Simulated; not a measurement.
# Where C_Si (site 1) puts its levels in the gap of SiC (P6_3mc)

Wanted: the transition levels of a antisite in SiC (P6_3mc), from a cell of 108 host atoms with 1 Si taken out and 1 C put in.

Method: place-levels on r2SCAN runs: charge-transition levels and formation energies with image-charge correction and potential alignment at the atomic sites; PAW set soft_1.

**Measured values to reproduce.**

For SiC, 6H (bulk crystal, literature), “Charge spill-out and work function of few-layer graphene on SiC(0001)” (2018, arxiv:1806.04908) quotes earlier work: band gap (indirect gap, experimental literature value) 3.03 eV [Literature value cited in passing in the theory part; temperature and measurement method …].

**1. The starting structure**

The cell holds 108 atoms: 53 Si and 55 C. Its edges and angles: a = 9.236 Å, b = 9.236 Å, c = 15.108 Å, α = 90.0°, β = 90.0°, γ = 120.0°. It derives from SiC (space group P6_3mc). Nearest the centre at fractional (0.667, 0.667, 0.500): C101 at 0.00 Å, C71 at 1.89 Å, C107 at 1.89 Å, C59 at 1.89 Å, C104 at 1.89 Å, Si77 at 3.08 Å, Si53 at 3.08 Å, Si5 at 3.08 Å.

Known beforehand: the electronic dielectric constant, (7.09, 7.09, 7.35), and the static one, (10.43, 10.43, 10.95), computed on the host (DFPT, PBEsol, on the r2SCAN cell), and a cell off the functional's own equilibrium shifts the ionic part.

The cell's shortest repeat is 9.2 Å.

**2. What was run first**

A transition level is the Fermi level at which two charge states cost the same, so each charge needs its own total energy, at its own relaxed structure.

Each atom starts 0.05 Å or so off its site in a random direction: a symmetric start keeps its symmetry, and would miss off-centre moves and Jahn–Teller distortions. Forces are taken at one point at (¼, ¼, ¼). The cell holds 2 electrons more than the neutral one, with a uniform background that keeps it neutral on the whole.

The sampling was tested on the host first: at the k-points planned (1x1x1 shifted 0.25 0.25 0.25) its energy lies -0.041 eV an atom from the dense-mesh value, a large miss, so this sampling is coarse for the host.

One of the inputs; charge, spin and start change from state to state.

The input, qm2.relax/input.yaml:

```yaml
crystal:
  lattice:
    - [3.07866498, 0.0, 0.0]
    - [-1.53933249, 2.66620208, 0.0]
    - [0.0, 0.0, 15.1078644]
  atoms:
    - { symbol: Si, position: [0.33333333, 0.66666667, 0.8329854] }
    - { symbol: Si, position: [0.66666667, 0.33333333, 0.3329854] }
    - { symbol: Si, position: [0.66666667, 0.33333333, 0.66650102] }
    - { symbol: Si, position: [0.33333333, 0.66666667, 0.16650102] }
    - { symbol: Si, position: [0.0, 0.0, 0.49972248] }
    - { symbol: Si, position: [0.0, 0.0, 0.99972248] }
    - { symbol: C, position: [0.0, 0.0, 0.87436694] }
    - { symbol: C, position: [0.0, 0.0, 0.37436694] }
    - { symbol: C, position: [0.33333333, 0.66666667, 0.70799668] }
    - { symbol: C, position: [0.66666667, 0.33333333, 0.20799668] }
    - { symbol: C, position: [0.66666667, 0.33333333, 0.54152848] }
    - { symbol: C, position: [0.33333333, 0.66666667, 0.04152848] }
  supercell: [3, 3, 1]
  defects: [{ substitution: { at: 100, symbol: C } }]
total_charge: -2
basis:
  ecutwfc: 500
  xc_grid: 2
hamiltonian:
  xc: r2scan
  pseudopotentials: { kind: paw, paw: { folder: soft_1 } }
kpoints:
  mp_grid: { grid: [1, 1, 1], shift: [0.25, 0.25, 0.25] }
scf:
  occupations: { method: fixed }
  max_iter: 60
output:
  forces: true
  charged_corrections:
    epsilon: [7.09, 7.09, 7.35]
    static_epsilon: [10.43, 10.43, 10.95]
relax:
  f_tol: 0.02
  max_steps: 80
  random_displacement: { amplitude: 0.05, seed: 2834 }
checkpoint:
  write: "../qm2.relax.run"
  compress: false
  write_wavefunctions: true
  write_every: 100000
```

Started as:

```bash
$ dft run input.yaml --threads 4 --pin off --max-ram 15073MiB --backend cpu --events-out ev --progress --plain --runs-dir out
```

Defect states can disperse in a cell of this size, so the energy is taken again at a 2×2×2 shifted mesh, on the relaxed structure.

The run of this state that the levels use, under r2SCAN:

The input, qm2.point/input.yaml:

```yaml
crystal:
  checkpoint: "../qm2.relax.run"
  host: checkpoint
total_charge: -2
basis:
  ecutwfc: 500
  xc_grid: 2
hamiltonian:
  xc: r2scan
  pseudopotentials: { kind: paw, paw: { folder: soft_1 } }
kpoints:
  mp_grid: { grid: [2, 2, 2], shift: [0.5, 0.5, 0.5] }
scf:
  occupations: { method: fermi_dirac, width: 0.01 }
  max_iter: 60
output:
  forces: true
  eigenvalues: true
  charged_corrections:
    epsilon: [7.09, 7.09, 7.35]
    static_epsilon: [10.43, 10.43, 10.95]
    defect_position: [0.666667, 0.666667, 0.499722]
  eigenstates: { localisation: true }
  populations: true
  band_densities: [{ bands: [v1, v1] }, { bands: [c1, c1] }]
  write_density: true
  write_potential: true
  volumetric_format: npy
  elf: true
checkpoint:
  read: "../qm2.relax.run"
  write: "../qm2.point.run"
  compress: false
  write_wavefunctions: false
  write_every: 100000
```

Relaxations under r2SCAN at one point at (¼, ¼, ¼); times on 4 threads of Arm Neoverse V2, shared host:

```csv
charge,moment (μB),occupations,outcome,steps,largest displacement against the far atoms (Å),time
−2,0,fixed,converged,8,0.22,4.1 min
−1,1,fixed,converged,6,0.20,7.2 min
0,0,fixed,converged,6,0.20,3 min
+1,1,fixed,converged,8,0.21,8.5 min
+2,0,fixed,converged,6,0.22,2.8 min
−2,2,fixed,converged,6,0.21,7.1 min
+2,2,fixed,converged,6,0.22,6.9 min
```

Single points under r2SCAN at a 2×2×2 shifted mesh; times on 4 threads of Arm Neoverse V2, shared host:

```
charge  moment (μB)  occupations    outcome     time
    −2            0  fermi-dirac  converged    4 min
    −1            1  fermi-dirac  converged  8.7 min
     0            0  fermi-dirac  converged  3.2 min
    +1            1  fermi-dirac  converged  8.3 min
    +2            0  fermi-dirac  converged  3.4 min
    −2            2  fermi-dirac  converged  8.1 min
    +2            2  fermi-dirac  converged  7.7 min
```

Distances (Å) from C101 to the nearest atoms after relaxation with r2SCAN:

```csv
charge,moment (μB),1.,2.,3.,4.,5.,6.
−2,0,C 1.68,C 1.69,C 1.69,C 1.70,Si 3.02,Si 3.03
−2,2,C 1.68,C 1.69,C 1.70,C 1.70,Si 3.02,Si 3.03
−1,1,C 1.69,C 1.69,C 1.69,C 1.69,Si 3.03,Si 3.03
0,0,C 1.69,C 1.69,C 1.69,C 1.69,Si 3.03,Si 3.03
+1,1,C 1.68,C 1.68,C 1.69,C 1.70,Si 3.02,Si 3.03
+2,0,C 1.68,C 1.68,C 1.69,C 1.71,Si 3.02,Si 3.03
+2,2,C 1.67,C 1.68,C 1.69,C 1.71,Si 3.03,Si 3.03
```

**3. place-levels, r2SCAN**

A charged cell interacts with its images and the background, and its potential has another zero than the host's. place-levels removes the first by a point-charge model, screened by the static dielectric constant since the ions have relaxed around the charge, and the second by comparing potentials at atoms far from the defect.

The host is a run of the defect-free crystal in the same cutoffs, grids and k-points, so that basis and sampling errors cancel in part in the differences. The host is run in a cell of 12 atoms on a matching mesh. Its band edges are searched through the zone by a band path, so the gap is smaller than, or equal to, that on the mesh. Chemical potentials are energies per atom of Si (diamond) and C (diamond), run with the same functional and cutoff. Carbon is taken as diamond, which semilocal functionals can put about 0.1 eV an atom over graphite.

The input, levels.point.yaml:

```yaml
host:
  run: host.point.run
states: [qm2.point.run, qm1_M1.point.run, q0.point.run, qp1_M1.point.run, qp2.point.run, qm2_M2.point.run, qp2_M2.point.run]
geometry_from:
  qm2.point.run: qm2.relax.run
  qm1_M1.point.run: qm1_M1.relax.run
  q0.point.run: q0.relax.run
  qp1_M1.point.run: qp1_M1.relax.run
  qp2.point.run: qp2.relax.run
  qm2_M2.point.run: qm2_M2.relax.run
  qp2_M2.point.run: qp2_M2.relax.run
  host.point.run: host.relax.run
chemical_potentials:
  Si:
    energy: -639.06578
    dataset: <sha256 of the dataset>
  C:
    energy: -251.553391
    dataset: "<sha256 of the dataset>"
epsilon: [7.09, 7.09, 7.35]
static_epsilon: [10.43, 10.43, 10.95]
vertical:
  - { from: qm2.point.run, to: qm2.point_neutral.run }
  - { from: qm1_M1.point.run, to: qm1_M1.point_neutral.run }
  - { from: qp1_M1.point.run, to: qp1_M1.point_neutral.run }
  - { from: qp2.point.run, to: qp2.point_neutral.run }
  - { from: qm2_M2.point.run, to: qm2_M2.point_neutral.run }
  - { from: qp2_M2.point.run, to: qp2_M2.point_neutral.run }
```

Started as:

```bash
$ dft place-levels levels.point.yaml -- --threads 4 --pin off --max-ram 15073MiB
```

Numbers of over 12 decimals in the logs are rounded to 6 here.

Log:

```text
[... repeated set-up lines and file paths are left out, and long positions are rounded to six places ...]
(+2/+1) 0.000 eV above the valence edge (-0.398 eV without the band-filling correction), 2.368 eV under the conduction edge
(+1/0) 0.000 eV above the valence edge (-0.194 eV without the band-filling correction), 2.368 eV under the conduction edge
(0/-1) 2.398 eV above the valence edge (+2.808 eV without the band-filling correction), in the conduction band
(-1/-2) 2.454 eV above the valence edge (+3.053 eV without the band-filling correction), in the conduction band
formation energy of charge +2: +3.910 eV with the Fermi level at the valence edge
formation energy of charge +1: +3.910 eV with the Fermi level at the valence edge
formation energy of charge 0: +3.910 eV with the Fermi level at the valence edge
formation energy of charge -1: +6.308 eV with the Fermi level at the valence edge
formation energy of charge -2: +8.762 eV with the Fermi level at the valence edge
vertical -2 to 0: no energy, since no alignment is typed
  the change from vertical[0].from (qm2.point.run) to vertical[0].to (qm2.point_neutral.run): by its potential at epsilon [7.09, 7.09, 7.35] it is spread over the cell along a vector, with an rms radius of about 8.8 Å (3.5 3.6 7.3 Å across the planes of the [...]
vertical -1 to 0: no energy, since no alignment is typed
  the change from vertical[1].from (qm1_M1.point.run) to vertical[1].to (qm1_M1.point_neutral.run): by its potential at epsilon [7.09, 7.09, 7.35] it stands at 0.259 0.073 0.168, with an rms radius of about 8.5 Å (3.4 3.4 6.9 Å across the planes of the cell's [...]
vertical +1 to 0: no energy, since no alignment is typed
  the change from vertical[2].from (qp1_M1.point.run) to vertical[2].to (qp1_M1.point_neutral.run): by its potential at epsilon [7.09, 7.09, 7.35] it stands at 0.707 0.627 0.442, with an rms radius of about 7.2 Å (3.4 3.5 5.3 Å across the planes of the cell's [...]
vertical +2 to 0: no energy, since no alignment is typed
  the change from vertical[3].from (qp2.point.run) to vertical[3].to (qp2.point_neutral.run): by its potential at epsilon [7.09, 7.09, 7.35] it stands at 0.703 0.628 0.437, with an rms radius of about 7.4 Å (3.4 3.4 5.6 Å across the planes of the cell's [...]
vertical -2 to 0: no energy, since no alignment is typed
  the change from vertical[4].from (qm2_M2.point.run) to vertical[4].to (qm2_M2.point_neutral.run): by its potential at epsilon [7.09, 7.09, 7.35] it stands at 0.265 0.066 0.037, with an rms radius of about 8.7 Å (3.6 3.6 7.0 Å across the planes of the cell's [...]
vertical +2 to 0: no energy, since no alignment is typed
  the change from vertical[5].from (qp2_M2.point.run) to vertical[5].to (qp2_M2.point_neutral.run): by its potential at epsilon [7.09, 7.09, 7.35] it stands at 0.726 0.616 0.462, with an rms radius of about 7.5 Å (3.4 3.4 5.8 Å across the planes of the cell's [...]
  edges by r2scan, gap 2.368 eV; the host is sampled to repeats of 18.47 Å
  the defect's cells are sampled to repeats of 18.47 Å, like sampling
  charge +2: -47758.7878 eV with its correction of +0.113 eV, at epsilon [10.43, 10.43, 10.95], aligned at sites: -0.2765 eV, mean over 73 atomic sites at or beyond 4.62 Å from the host's site at [0.6663, 0.6671, 0.4997] by the defect at [0.6667, 0.6667, [...]
  states[4] (qp2.point.run): levels filled in part (TS 0.009 eV): its energy is of no whole electron's
  charge +1: -47749.7512 eV with its correction of -0.016 eV, at epsilon [10.43, 10.43, 10.95], aligned at sites: -0.1823 eV, mean over 73 atomic sites at or beyond 4.62 Å from the host's site at [0.6663, 0.6671, 0.4997] by the defect at [0.6667, 0.6667, [...]
  states[3] (qp1_M1.point.run): levels filled in part (TS 0.004 eV): its energy is of no whole electron's
  charge 0: +0.000 eV for its dipole among its images, +0.000 omitted
  charge -1: -47728.2681 eV with its correction of +0.190 eV, at epsilon [10.43, 10.43, 10.95], aligned at sites: -0.0240 eV, mean over 73 atomic sites at or beyond 4.62 Å from the host's site at [0.6663, 0.6671, 0.4997] by the defect at [0.6667, 0.6667, [...]
  states[1] (qm1_M1.point.run): levels filled in part (TS 0.003 eV): its energy is of no whole electron's
  charge -2: -47715.7810 eV with its correction of +0.570 eV, at epsilon [10.43, 10.43, 10.95], aligned at sites: +0.0479 eV, mean over 73 atomic sites at or beyond 4.62 Å from the host's site at [0.6663, 0.6671, 0.4997] by the defect at [0.6667, 0.6667, [...]
  states[0] (qm2.point.run): levels filled in part (TS 0.014 eV): its energy is of no whole electron's
  charge +2: states[6] (qp2_M2.point.run) stands 0.076 eV higher, with a moment of 2.00 μB against 0.00
  charge -2: states[5] (qm2_M2.point.run) stands 0.014 eV higher, with a moment of 2.00 μB against 0.00
  of states[4] (qp2.point.run): it parts from the run at its places by a charge that spreads by about 3.4 Å along one vector (1.4 Å or more is wide), by its potential at epsilon [7.09, 7.09, 7.35], taken for that of held ions (one typed too small widens it), [...]
  of states[3] (qp1_M1.point.run): it parts from the run at its places by a charge that spreads by about 3.5 Å along one vector (1.4 Å or more is wide), by its potential at epsilon [7.09, 7.09, 7.35], taken for that of held ions (one typed too small widens [...]
  of states[1] (qm1_M1.point.run): it parts from the run at its places by a charge that spreads by about 6.9 Å along one vector (2.6 Å or more is wide), by its potential at epsilon [7.09, 7.09, 7.35], taken for that of held ions (one typed too small widens [...]
  of states[0] (qm2.point.run): it parts from the run at its places by a charge that spreads by about 7.3 Å along one vector (2.6 Å or more is wide), by its potential at epsilon [7.09, 7.09, 7.35], taken for that of held ions (one typed too small widens it), [...]
  of states[6] (qp2_M2.point.run): it parts from the run at its places by a charge that spreads by about 3.4 Å along one vector (1.4 Å or more is wide), by its potential at epsilon [7.09, 7.09, 7.35], taken for that of held ions (one typed too small widens [...]
  of states[5] (qm2_M2.point.run): it parts from the run at its places by a charge that spreads by about 7 Å along one vector (2.6 Å or more is wide), by its potential at epsilon [7.09, 7.09, 7.35], taken for that of held ions (one typed too small widens it), [...]
  vertical[0].from (qm2.point.run): levels filled in part (TS 0.014 eV): its energy is of no whole electron's
  of vertical[0].from (qm2.point.run): its sublattices stand up to 0.0374 Å off the host's, which by the two runs' forces adds about +0.07 eV to its energy against the host's, and moves the band edges: relax the crystal first, and build the cells on it; [...]
  vertical[1].from (qm1_M1.point.run): levels filled in part (TS 0.003 eV): its energy is of no whole electron's
  of vertical[1].from (qm1_M1.point.run): its sublattices stand up to 0.0145 Å off the host's, which by the two runs' forces adds about +0.02 eV to its energy against the host's, and moves the band edges: relax the crystal first, and build the cells on it; [...]
  vertical[2].from (qp1_M1.point.run): levels filled in part (TS 0.004 eV): its energy is of no whole electron's
  of vertical[2].from (qp1_M1.point.run): its sublattices stand up to 0.0145 Å off the host's, which by the two runs' forces adds about +0.01 eV to its energy against the host's, and moves the band edges: relax the crystal first, and build the cells on it; [...]
  vertical[3].from (qp2.point.run): levels filled in part (TS 0.009 eV): its energy is of no whole electron's
  of vertical[3].from (qp2.point.run): its sublattices stand up to 0.0195 Å off the host's, which by the two runs' forces adds about +0.04 eV to its energy against the host's, and moves the band edges: relax the crystal first, and build the cells on it; [...]
  of vertical[4].from (qm2_M2.point.run): its sublattices stand up to 0.0190 Å off the host's, which by the two runs' forces adds about +0.03 eV to its energy against the host's, and moves the band edges: relax the crystal first, and build the cells on it; [...]
  of vertical[5].from (qp2_M2.point.run): its sublattices stand up to 0.0137 Å off the host's, which by the two runs' forces adds about +0.02 eV to its energy against the host's, and moves the band edges: relax the crystal first, and build the cells on it; [...]
```

It took 0.93 s on 4 threads of Arm Neoverse V2, shared host.

(Part 1 of 2 ends here.)

[Logs are printed without paths, hosts, clocks, repeated set-up lines and the standing remarks that a program may print on its own settings, such as how far it seeks lower states.]

[Hosts, paths, dates, database ids (printed as entryN), source tags and the programs' standing remarks are cut or masked in the printed files.]

[Where a table of states has a column of steps, it counts the stored structures, which are thinned; the runs took as many ionic steps or more.]

[A defect's name tells the site on which it was built; relaxed atoms can leave that site.]

[For some hosts the program warned that the k-mesh of the response run may be too coarse for force constants and the static dielectric constant; such warnings are not shown here.]
